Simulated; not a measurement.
## Charge state 0 of V_H (site 1) in BeH2 (Ibam)

Aim: the structure, spin and electronic states of V_H (site 1) in BeH2 (Ibam) with charge 0. The model is a cell of 36 host atoms with 1 H taken out.

Main program and level: unnamed code; plane-wave PAW DFT, PBEsol; relaxation and single points of a defect supercell.

### Step 1. Set-up

The cell holds 35 atoms: 12 Be and 23 H. Its edges and angles: a = 7.987 Å, b = 6.113 Å, c = 6.113 Å, α = 76.1°, β = 70.9°, γ = 70.9°. It derives from BeH2 (space group Ibam). Nearest the centre at fractional (0.415, 0.064, 0.756): Be3 at 1.43 Å, Be1 at 1.44 Å, H8 at 2.13 Å, H10 at 2.32 Å, H30 at 2.33 Å, H12 at 2.38 Å, H17 at 2.41 Å, H15 at 2.48 Å.

As a file:

```xyz
35
Lattice="7.9867 0.0000 0.0000 1.9967 -4.3787 3.7689 1.9967 -4.3787 -3.7689" Properties=species:S:1:pos:R:3 pbc="T T T"
Be    3.9933   -4.3787   -1.8844
Be    3.9933   -4.3787    1.8844
Be    6.4641   -7.2853    0.0000
Be    3.5192   -2.9066    0.0000
Be    4.4674   -5.8507    0.0000
Be    1.5226   -1.4721    0.0000
H     4.9543   -5.1629    1.1608
H     4.9543   -5.1629   -1.1608
H     3.0324   -5.1629    2.6081
H     4.9543   -3.5945    2.6081
H     4.9562   -2.8000    0.0000
H     5.0272   -7.1787    0.0000
H     3.0305   -5.9574    0.0000
H     2.9595   -1.5787    0.0000
H     3.0324   -5.1629   -2.6081
H     3.0324   -3.5945    1.1608
H     3.0324   -3.5945   -1.1608
Be    7.9867   -4.3787   -1.8844
Be    7.9867   -4.3787    1.8844
Be   10.4574   -7.2853    0.0000
Be    7.5125   -2.9066    0.0000
Be    8.4608   -5.8507    0.0000
Be    5.5159   -1.4721    0.0000
H     8.9476   -5.1629    1.1608
H     8.9476   -5.1629   -1.1608
H     7.0257   -5.1629    2.6081
H     8.9476   -3.5945    2.6081
H     8.9495   -2.8000    0.0000
H     9.0205   -7.1787    0.0000
H     7.0238   -5.9574    0.0000
H     6.9528   -1.5787    0.0000
H     7.0257   -5.1629   -2.6081
H     8.9476   -3.5945   -2.6081
H     7.0257   -3.5945    1.1608
H     7.0257   -3.5945   -1.1608
```

Screening for the image-charge correction: ε∞ = (3.63, 3.74, 3.59), ε0 = (4.37, 5.16, 5.26), from a response run on this crystal (DFPT, PBEsol) at that run's own cell.

The cell's shortest repeat is 6.1 Å.

Spin is on, and the cell's moment is fixed at 1 μB.

### Step 2. Relaxing the atoms, PBEsol

Each atom starts 0.03 Å or so off its site in a random direction. Forces are taken at the zone centre alone. The electron count is odd, so at least one spin is unpaired; this run locks the moment at 1 μB.

Input file q0_M1.relax_smeared/input.yaml:

```yaml
crystal:
  lattice:
    - [3.99332615, 0.0, 0.0]
    - [1.99666308, -4.37867977, 3.76888608]
    - [1.99666308, -4.37867977, -3.76888608]
  atoms:
    - { symbol: Be, position: [0.5, 0.25, 0.75] }
    - { symbol: Be, position: [0.5, 0.75, 0.25] }
    - { symbol: Be, position: [0.78681877, 0.8319065, 0.8319065] }
    - { symbol: Be, position: [0.54936823, 0.3319065, 0.3319065] }
    - { symbol: Be, position: [0.45063177, 0.6680935, 0.6680935] }
    - { symbol: Be, position: [0.21318123, 0.1680935, 0.1680935] }
    - { symbol: H, position: [0.65108562, 0.74354603, 0.43555533] }
    - { symbol: H, position: [0.65108562, 0.43555533, 0.74354603] }
    - { symbol: H, position: [0.16981302, 0.93555533, 0.24354603] }
    - { symbol: H, position: [0.83018698, 0.75645397, 0.06444467] }
    - { symbol: H, position: [0.92138069, 0.31972914, 0.31972914] }
    - { symbol: H, position: [0.43916103, 0.81972914, 0.81972914] }
    - { symbol: H, position: [0.07861931, 0.68027086, 0.68027086] }
    - { symbol: H, position: [0.56083897, 0.18027086, 0.18027086] }
    - { symbol: H, position: [0.16981302, 0.24354603, 0.93555533] }
    - { symbol: H, position: [0.83018698, 0.06444467, 0.75645397] }
    - { symbol: H, position: [0.34891438, 0.56444467, 0.25645397] }
    - { symbol: H, position: [0.34891438, 0.25645397, 0.56444467] }
  supercell: [2, 1, 1]
  defects: [{ vacancy: 15 }]
basis:
  ecutwfc: 420
  xc_grid: 2
hamiltonian:
  xc: pbesol
kpoints:
  mp_grid: { grid: [1, 1, 1] }
magnetization:
  spin_polarized: true
  initial_magnetization: 1
  spin_locking: { lock_magnetization: hard }
scf:
  occupations: { method: fermi_dirac, width: 0.01 }
  max_iter: 80
output:
  forces: true
  charged_corrections: { epsilon: [3.63, 3.74, 3.59], static_epsilon: [4.37, 5.16, 5.26] }
relax:
  f_tol: 0.01
  max_steps: 80
  random_displacement: { amplitude: 0.03, seed: 7 }
checkpoint:
  write: "../q0_M1.relax_smeared.run"
  compress: false
  write_wavefunctions: true
  write_every: 100000
```

Run with:

```console
$ dft run input.yaml --threads 4 --pin off --max-ram 7536MiB --backend cpu --events-out ev --progress --plain --runs-dir out
```

Numbers of over 12 decimals in the logs are rounded to 6 here.

Log:

```text
[... repeated set-up lines and file paths are left out, and long positions are rounded to six places ...]
Engine: dft, aarch64-unknown-linux-gnu
Pseudopotentials: kind: paw
Pseudopotential: Be, paw, valence charge 2, recommended cutoff 420 eV (normal), Be.paw
Pseudopotential: H, paw, valence charge 1, recommended cutoff 420 eV (normal), H.paw
Functional definition: PBEsol
  exchange = pbesol_x
  correlation = pbesol_c
Crystal: 35 atoms, lattice volume = 263.603 Å³
Basis set: ecut = 420 eV, 5163 PW (Γ), exchange–correlation on 108×90×90 points (8 copies of the dense FFT grid, shifted against one another)
Bands: 59, of which v1, the nominal top of the filled ones, is band 24 counted from 1 (23 counted from 0)
Symmetry: 1 space group operations
k-points: 1
Non-local potential: Be, projectors of the file, l = 0: 2, l = 1: 2, l = 2: 1
Non-local potential: H, projectors of the file, l = 0: 2, l = 1: 1
PAW form: soft (Blöchl's): semilocal exchange-correlation on the pseudo side does not see the compensation charge
PAW frozen core: Be, regenerated for the run's functional, and the local potential with it (the file was generated under x = pbe(κ = 0.804, μ = 0.219515), c = pbe(β = 0.066725))
PAW one-centre angular grid: Be, 110 points (default); XC on 64 Gauss nodes
PAW one-centre angular grid: H, 110 points (default); XC on 64 Gauss nodes
Initial density: superposition of atomic densities (chi_scale 0.1, normalization cell, long waves kept (reshape's long-wave potential 0.03 eV rms))
Starting moments: Σ|m| = 1 μB on 35 of 35 sites
Initial wavefunctions: pseudopotential atomic-orbital guess
Functional: x = pbesol(κ = 0.804, μ = 0.123457), c = pbesol(β = 0.046)
SCF iter   1: F=—  HF=-1450.058056 eV  |F-HF|=—  |Δ(HF+E_count)|=         —  Δρ=4.34e-2 (↑4.08e-2 ↓4.34e-2)  dr2=1.59e1  dr2_m=9.58e-2  M=1.000 μB ∫|m|=1.016 μB  β_m=0.30  ethr=3.10e-3  ⟨swp⟩=6.0  Hψ=614  notcnv=0  defer=8
preconditioner: auto → Resta (q_TF=auto, 2.047 Å⁻¹)  ε∞=2.6  [insulator: Δε(μ)=1.975 eV  Ē_g=12.221 eV  σ=0.010 eV  W_gap=1.00  n_scr=34 (ndim 8)  ℏωp=15.7 eV  f_vac=0.000  D(μ)=0.00/eV (n_scr^D=0)  ε∞_Penn≈2.6]
spin=Collinear: Resta preconditioning applied to the charge; magnetization (m = ρ↑ − ρ↓) channel mixes plain (no charge-response kernel on spin).
SCF iter   2: F=—  HF=-1447.362466 eV  |F-HF|=—  |Δ(HF+E_count)|=    2.70e0  Δρ=3.02e-2 (↑2.82e-2 ↓3.02e-2)  dr2=8.00e0  dr2_m=5.53e-2  M=1.000 μB ∫|m|=1.017 μB  β_m=0.65  ethr=3.10e-3  ⟨swp⟩=3.0  Hψ=190  notcnv=0  defer=47
SCF iter   3: F=—  HF=-1444.810058 eV  |F-HF|=—  |Δ(HF+E_count)|=    2.55e0  Δρ=2.17e-3 (↑2.17e-3 ↓1.99e-3)  dr2=2.89e-2  dr2_m=4.49e-4  M=1.000 μB ∫|m|=1.061 μB  β_m=0.78  ethr=3.10e-3  ⟨swp⟩=2.0  Hψ=161  notcnv=0  defer=48
SCF iter   4: F=—  HF=-1444.830769 eV  |F-HF|=—  |Δ(HF+E_count)|=   2.07e-2  Δρ=5.21e-4 (↑5.21e-4 ↓4.87e-4)  dr2=2.85e-3  dr2_m=2.94e-5  M=1.000 μB ∫|m|=1.068 μB  β_m=0.89  ethr=6.16e-5  ⟨swp⟩=3.0  Hψ=198  notcnv=0  defer=56
SCF iter   5: F=—  HF=-1444.833744 eV  |F-HF|=—  |Δ(HF+E_count)|=   2.98e-3  Δρ=7.08e-5 (↑6.98e-5 ↓7.08e-5)  dr2=5.50e-5  dr2_m=4.46e-7  M=1.000 μB ∫|m|=1.070 μB  β_m=0.92  ethr=6.06e-6  ⟨swp⟩=2.0  Hψ=124  notcnv=0  defer=56
SCF iter   6: F=—  HF=-1444.833830 eV  |F-HF|=—  |Δ(HF+E_count)|=   8.66e-5  Δρ=1.61e-5 (↑1.54e-5 ↓1.61e-5)  dr2=2.53e-6  dr2_m=5.68e-8  M=1.000 μB ∫|m|=1.071 μB  β_m=0.96  ethr=5.32e-9  ⟨swp⟩=4.0  Hψ=267  notcnv=0
SCF iter   7: F=-1444.833835 eV  HF=-1444.833835 eV  |F-HF|=3.75e-8  |Δ(HF+E_count)|=   4.95e-6  Δρ=2.63e-6 (↑2.54e-6 ↓2.63e-6)  dr2=7.99e-8  dr2_m=7.49e-10  M=1.000 μB ∫|m|=1.070 μB  ethr=5.32e-9  ⟨swp⟩=3.0  Hψ=220  notcnv=0
SCF 1 converged in 7 iterations: F = -1444.833835 eV  dr2 = 7.99e-8
  greatest PAW one-centre occupation: 0.396 electrons in one spin orbital (limit 2), on the Be atom at site 0 (counted from 0), in its partial waves of l = 0
relax step   1: F+E_penalty+E_count = -1444.83383529 eV  Δ(F+E_penalty+E_count) = +0.000e0 eV  max|allowed force component| = 1.004e0 eV/Å  Δτ_max = 0.0000 Å  (7 SCF iters, dr2 threshold 2.50e-6 eV, accepted)
[... the SCF cycles and remarks between the steps are left out from here to the last step ...]
relax step   2: F+E_penalty+E_count = -1445.09048915 eV  Δ(F+E_penalty+E_count) = -2.567e-1 eV  max|allowed force component| = 4.754e-1 eV/Å  Δτ_max = 0.0915 Å  (5 SCF iters, dr2 threshold 6.30e-5 eV, accepted)
relax step   3: F+E_penalty+E_count = -1445.10810864 eV  Δ(F+E_penalty+E_count) = -1.762e-2 eV  max|allowed force component| = 4.931e-1 eV/Å  Δτ_max = 0.2000 Å  (6 SCF iters, dr2 threshold 1.41e-5 eV, accepted)
relax step   4: F+E_penalty+E_count = -1445.15087308 eV  Δ(F+E_penalty+E_count) = -4.276e-2 eV  max|allowed force component| = 9.283e-2 eV/Å  Δτ_max = 0.1157 Å  (5 SCF iters, dr2 threshold 5.45e-5 eV, accepted)
relax step   5: F+E_penalty+E_count = -1445.15388278 eV  Δ(F+E_penalty+E_count) = -3.010e-3 eV  max|allowed force component| = 1.530e-2 eV/Å  Δτ_max = 0.0268 Å  (6 SCF iters, dr2 threshold 5.39e-7 eV, accepted)
relax step   6: F+E_penalty+E_count = -1445.15469931 eV  Δ(F+E_penalty+E_count) = -8.165e-4 eV  max|allowed force component| = 1.271e-2 eV/Å  Δτ_max = 0.0123 Å  (5 SCF iters, accepted)
relax step   7: F+E_penalty+E_count = -1445.15648017 eV  Δ(F+E_penalty+E_count) = -1.781e-3 eV  max|allowed force component| = 3.965e-2 eV/Å  Δτ_max = 0.0512 Å  (6 SCF iters, accepted)
relax step   8: F+E_penalty+E_count = -1445.15896600 eV  Δ(F+E_penalty+E_count) = -2.486e-3 eV  max|allowed force component| = 6.827e-2 eV/Å  Δτ_max = 0.1129 Å  (6 SCF iters, dr2 threshold 1.09e-6 eV, accepted)
relax step   9: F+E_penalty+E_count = -1445.16118388 eV  Δ(F+E_penalty+E_count) = -2.218e-3 eV  max|allowed force component| = 9.644e-2 eV/Å  Δτ_max = 0.1291 Å  (6 SCF iters, dr2 threshold 4.66e-6 eV, accepted)
relax step  10: F+E_penalty+E_count = -1445.16443622 eV  Δ(F+E_penalty+E_count) = -3.252e-3 eV  max|allowed force component| = 9.400e-2 eV/Å  Δτ_max = 0.0569 Å  (5 SCF iters, dr2 threshold 9.30e-6 eV, accepted)
relax step  11: F+E_penalty+E_count = -1445.16927984 eV  Δ(F+E_penalty+E_count) = -4.844e-3 eV  max|allowed force component| = 9.273e-2 eV/Å  Δτ_max = 0.1648 Å  (6 SCF iters, dr2 threshold 8.40e-6 eV, accepted)
relax step  12: F+E_penalty+E_count = -1445.17041046 eV  Δ(F+E_penalty+E_count) = -1.131e-3 eV  max|allowed force component| = 3.749e-2 eV/Å  Δτ_max = 0.0358 Å  (5 SCF iters, dr2 threshold 8.17e-6 eV, accepted)
relax step  13: F+E_penalty+E_count = -1445.17091593 eV  Δ(F+E_penalty+E_count) = -5.055e-4 eV  max|allowed force component| = 1.820e-2 eV/Å  Δτ_max = 0.0160 Å  (6 SCF iters, dr2 threshold 2.30e-7 eV, accepted)
SCF iter   1: F=—  HF=-1445.171095 eV  |F-HF|=—  |Δ(HF+E_count)|=         —  Δρ=2.22e-4 (↑2.06e-4 ↓2.22e-4)  dr2=3.33e-4  dr2_m=6.68e-7  M=1.000 μB ∫|m|=1.067 μB  β_m=0.30  ethr=7.14e-6  ⟨swp⟩=6.0  Hψ=344  notcnv=0  defer=56
SCF iter   2: F=—  HF=-1445.171052 eV  |F-HF|=—  |Δ(HF+E_count)|=   4.30e-5  Δρ=1.56e-4 (↑1.44e-4 ↓1.56e-4)  dr2=1.56e-4  dr2_m=4.05e-7  M=1.000 μB ∫|m|=1.067 μB  β_m=0.63  ethr=7.07e-7  ⟨swp⟩=1.0  Hψ=136  notcnv=0  defer=56
SCF iter   3: F=—  HF=-1445.171014 eV  |F-HF|=—  |Δ(HF+E_count)|=   3.81e-5  Δρ=8.80e-6 (↑8.60e-6 ↓8.80e-6)  dr2=6.72e-7  dr2_m=1.90e-8  M=1.000 μB ∫|m|=1.067 μB  β_m=0.71  ethr=3.32e-7  ⟨swp⟩=2.5  Hψ=109  notcnv=0  defer=56
SCF iter   4: F=—  HF=-1445.171016 eV  |F-HF|=—  |Δ(HF+E_count)|=   1.89e-6  Δρ=1.82e-6 (↑1.82e-6 ↓1.68e-6)  dr2=3.61e-8  dr2_m=1.19e-9  M=1.000 μB ∫|m|=1.067 μB  β_m=0.79  ethr=2.13e-10  ⟨swp⟩=4.0  Hψ=232  notcnv=0
SCF iter   5: F=-1445.171016 eV  HF=-1445.171016 eV  |F-HF|=1.57e-9  |Δ(HF+E_count)|=   1.36e-8  Δρ=4.39e-7 (↑4.33e-7 ↓4.39e-7)  dr2=1.91e-9  dr2_m=6.63e-11  M=1.000 μB ∫|m|=1.067 μB  ethr=7.68e-11  ⟨swp⟩=1.5  Hψ=234  notcnv=0
SCF 14 converged in 5 iterations: F = -1445.171016 eV  dr2 = 1.91e-9
relax step  14: F+E_penalty+E_count = -1445.17101569 eV  Δ(F+E_penalty+E_count) = -9.976e-5 eV  max|allowed force component| = 3.985e-3 eV/Å  Δτ_max = 0.0046 Å  (5 SCF iters, accepted)
NSCF: frozen V_eff on 1 k-points
the band table was solved once a step of the walk had ended and its energy, with any forces and stress, was formed, with the checks that follow a solve (631 applications of the Hamiltonian). They found nothing against the state; [...]
SCF converged after 5 iterations
Magnetization: 1.0000 μB (24.0000 up, 23.0000 down)
Absolute magnetization: 1.0681 μB (∫|ρ↑−ρ↓|, with the PAW one-centre terms)
Spin contamination: 0.0025 ħ² per cell (⟨S²⟩ above its minimum at these occupations)
Per-site moments (μB) at R_I (Å): [(0.042195, 0.590014), (0.000725962, 0.591197), (0.041714, 0.587014), [... 32 left out ...]
Free energy (F): -1445.171016 eV
Harris-Foulkes:  -1445.171016 eV  (|F-HF|=1.57e-9)
Internal energy: -1445.171016 eV  (E = F + TS)
E sigma→0 (E₀):  -1445.171016 eV
Fermi energy:    1.910216 (↑ 2.760449, ↓ 0.609641) eV
--- Per-component energies (eV) ---
  E_band       = -163.677859
  E_kinetic    = 544.495209
  E_local      = -487.771999  (includes V_loc(G=0)·N_el)
  E_nonlocal   = 90.601652
  E_hartree    = 111.454719
  E_xc         = -429.757255
  E_vxc        = -502.778157  (∫ρ·V_xc dr)
  E_paw        = -698.321964  (= ΣΔE_a)
  E_vpaw       = -31.104870  (= ΣTr[D̂ρ^β])
  E_aug_tail   = -0.029156  (compensation charges beyond the density's cutoff)
  E_ewald      = -575.956597
  E_core_change = 0.114376  (= ΣΔE_core)
  E_smearing   = -0.000000  (= −TS)
  E_closure    = -0.000000  (closes the sum)
  Σ components = -1445.171016   (vs F -1445.171016, Δ=0.00e0)
--- Forces (eV/Å), atoms counted from 1 ---
  atom   1  Be    -0.00093883    -0.00235820    -0.00117437
  atom   2  Be     0.00100594    -0.00077468    -0.00010919
  atom   3  Be     0.00398479     0.00063460    -0.00047464
  atom   4  Be     0.00068083     0.00144875     0.00065208
  atom   5  Be    -0.00263695     0.00161100     0.00062782
  atom   6  Be    -0.00043826     0.00126342     0.00042577
  atom   7  H     -0.00090794     0.00314007    -0.00039718
  atom   8  H      0.00075412    -0.00077981     0.00154178
  atom   9  H     -0.00041908    -0.00038145     0.00084138
  atom  10  H     -0.00015848    -0.00056241     0.00038471
  atom  11  H      0.00258434     0.00328993     0.00111808
  atom  12  H     -0.00018692    -0.00185455    -0.00198077
  atom  13  H     -0.00215420    -0.00197069    -0.00089141
  atom  14  H      0.00310736     0.00039390     0.00012207
  atom  15  H     -0.00122952    -0.00067670    -0.00187130
  atom  16  H     -0.00138085     0.00104300    -0.00112025
  atom  17  H     -0.00076616    -0.00198755     0.00191846
  atom  18  Be     0.00021396     0.00040352     0.00175784
  atom  19  Be    -0.00036606     0.00055821    -0.00109364
  atom  20  Be    -0.00092190     0.00030100     0.00103722
  atom  21  Be     0.00044393     0.00075573    -0.00138633
  atom  22  Be     0.00075517     0.00023826    -0.00010963
  atom  23  Be     0.00046575    -0.00009056    -0.00117975
  atom  24  H      0.00178243    -0.00121538    -0.00067382
  atom  25  H     -0.00021699     0.00023395    -0.00014345
  atom  26  H      0.00014804     0.00023992     0.00006991
  atom  27  H     -0.00028473    -0.00160968    -0.00132804
  atom  28  H     -0.00048916     0.00071109     0.00014475
  atom  29  H      0.00069762    -0.00138549    -0.00109685
  atom  30  H     -0.00146650    -0.00191542     0.00058501
  atom  31  H      0.00043567     0.00099719     0.00097123
  atom  32  H     -0.00074137     0.00025441     0.00113514
  atom  33  H     -0.00062175    -0.00088305     0.00099044
  atom  34  H      0.00019283    -0.00057031    -0.00000092
  atom  35  H     -0.00092920     0.00149623     0.00070816
  max |Σ_I F_I| component: 2.08e-6 eV/Å
--- Band table (eV) ---
  k-point 0 ↑: bands = ["-8.1285", "-6.4041", "-5.6171", "-5.5548", [... 51 left out ...] "11.5249", "11.7524", "12.1556", "12.2947"]
  k-point 0 ↓: bands = ["-8.0739", "-6.3515", "-5.5871", "-5.5121", [... 51 left out ...] "11.6202", "11.8065", "12.2472", "12.4308"]
--- Relaxed structure (14 steps of the walk, 14 accepted, 0 SCFs on fresh bases) ---
  F+E_penalty+E_count = -1445.17101569 eV   max|allowed force component| = 3.985e-3 eV/Å
  atoms:
    - { symbol: Be, position: [0.237726, 0.227610, 0.755472] }
    - { symbol: Be, position: [0.257317, 0.769096, 0.254449] }
    - { symbol: Be, position: [0.386196, 0.817596, 0.841120] }
    - { symbol: Be, position: [0.277053, 0.333977, 0.337104] }
    - { symbol: Be, position: [0.228386, 0.649214, 0.668899] }
    - { symbol: Be, position: [0.107362, 0.180656, 0.163416] }
    - { symbol: H, position: [0.328141, 0.764319, 0.452070] }
    - { symbol: H, position: [0.334562, 0.403068, 0.705360] }
    - { symbol: H, position: [0.087824, 0.947121, 0.254536] }
    - { symbol: H, position: [0.423214, 0.775451, 0.068491] }
    - { symbol: H, position: [0.460624, 0.325048, 0.316322] }
    - { symbol: H, position: [0.231509, 0.733477, 0.873192] }
    - { symbol: H, position: [0.042379, 0.669588, 0.686955] }
    - { symbol: H, position: [0.274231, 0.234587, 0.139491] }
    - { symbol: H, position: [0.067958, 0.240748, 0.934720] }
    - { symbol: H, position: [0.172688, 0.578727, 0.291917] }
    - { symbol: H, position: [0.179465, 0.213194, 0.553252] }
    - { symbol: Be, position: [0.748756, 0.238237, 0.755547] }
    - { symbol: Be, position: [0.752474, 0.763890, 0.244184] }
    - { symbol: Be, position: [0.895817, 0.825031, 0.831450] }
    - { symbol: Be, position: [0.773299, 0.341461, 0.335952] }
    - { symbol: Be, position: [0.724968, 0.670148, 0.663650] }
    - { symbol: Be, position: [0.607624, 0.176634, 0.168240] }
    - { symbol: H, position: [0.829687, 0.756085, 0.434677] }
    - { symbol: H, position: [0.824836, 0.432457, 0.737603] }
    - { symbol: H, position: [0.584068, 0.942824, 0.241740] }
    - { symbol: H, position: [0.920704, 0.762207, 0.065335] }
    - { symbol: H, position: [0.957806, 0.330872, 0.313295] }
    - { symbol: H, position: [0.722069, 0.811737, 0.828113] }
    - { symbol: H, position: [0.540008, 0.704241, 0.671016] }
    - { symbol: H, position: [0.778927, 0.195703, 0.172783] }
    - { symbol: H, position: [0.580601, 0.240944, 0.934963] }
    - { symbol: H, position: [0.918315, 0.059771, 0.756694] }
    - { symbol: H, position: [0.668749, 0.576609, 0.264993] }
    - { symbol: H, position: [0.672571, 0.247252, 0.564267] }
```

Wall time 12 s (4 threads of Arm Neoverse V2, shared host); peak memory 0.42 GiB.

The steps of the relaxation:

```csv
step,energy less that of the first step (eV),largest force component (eV/Å)
1,0.0000,1.0038
2,-0.2567,0.4754
3,-0.2743,0.4931
4,-0.3170,0.0928
5,-0.3200,0.0153
6,-0.3209,0.0127
7,-0.3226,0.0396
8,-0.3251,0.0683
9,-0.3273,0.0964
10,-0.3306,0.0940
11,-0.3354,0.0927
12,-0.3366,0.0375
13,-0.3371,0.0182
14,-0.3372,0.0040
```

The atoms that moved most (Å, from the sites as typed, ahead of the random displacement, the mean shift of all atoms taken out):

```csv
atom,dx,dy,dz,length
H12,0.024,0.149,-0.523,0.544
H14,-0.028,-0.054,0.362,0.367
H8,-0.074,0.315,0.025,0.324
H17,-0.074,0.244,-0.117,0.280
H16,0.080,-0.213,-0.076,0.240
Be1,-0.137,0.079,-0.101,0.188
H7,0.090,-0.158,0.020,0.183
H10,0.106,-0.096,0.060,0.155
```

Final coordinates:

```xyz
35
Lattice="7.9867 0.0000 0.0000 1.9967 -4.3787 3.7689 1.9967 -4.3787 -3.7689" Properties=species:S:1:pos:R:3 pbc="T T T"
Be    3.8615   -4.3046   -1.9895
Be    4.0988   -4.4818    1.9396
Be    6.3963   -7.2630   -0.0887
Be    3.5526   -2.9384   -0.0118
Be    4.4559   -5.7716   -0.0742
Be    1.5445   -1.5066    0.0650
H     5.0495   -5.3262    1.1768
H     4.8852   -4.8535   -1.1393
H     3.1007   -5.2617    2.6103
H     5.0651   -3.6954    2.6645
H     4.9594   -2.8084    0.0329
H     5.0570   -7.0351   -0.5266
H     3.0470   -5.9399   -0.0655
H     2.9371   -1.6380    0.3584
H     2.8898   -5.1470   -2.6155
H     3.1176   -3.8123    1.0810
H     2.9637   -3.3560   -1.2816
Be    7.9643   -4.3515   -1.9497
Be    8.0225   -4.4140    1.9587
Be   10.4620   -7.2532   -0.0242
Be    7.5286   -2.9662    0.0208
Be    8.4532   -5.8403    0.0245
Be    5.5415   -1.5101    0.0316
H     9.0040   -5.2140    1.2113
H     8.9239   -5.1233   -1.1501
H     7.0299   -5.1868    2.6423
H     9.0057   -3.6235    2.6264
H     8.9358   -2.8206    0.0662
H     9.0411   -7.1804   -0.0617
H     7.0588   -6.0218    0.1252
H     6.9568   -1.6135    0.0864
H     6.9849   -5.1489   -2.6157
H     8.9645   -3.5750   -2.6266
H     7.0215   -3.6851    1.1744
H     6.9919   -3.5534   -1.1948
```

The largest force component ends at 0.0040 eV/Å, within the tolerance of 0.01 eV/Å. The energy fell by 0.34 eV, counted from the randomly displaced start.

The atoms nearest to the centre after the run:

```csv
atom,distance (Å)
Be1,1.443
Be3,1.540
H8,1.936
H30,2.212
H10,2.270
H17,2.404
H35,2.480
H29,2.548
H14,2.552
H32,2.557
H15,2.583
```

(Part 1 of 2 ends here.)

[Logs are printed without paths, hosts, clocks, repeated set-up lines and the standing remarks that a program may print on its own settings, such as how far it seeks lower states.]

[Hosts, paths, dates, database ids (printed as entryN), source tags and the programs' standing remarks are cut or masked in the printed files.]

[A defect's name tells the site on which it was built; relaxed atoms can leave that site.]

[For some hosts the program warned that the k-mesh of the response run may be too coarse for force constants and the static dielectric constant; such warnings are not shown here.]
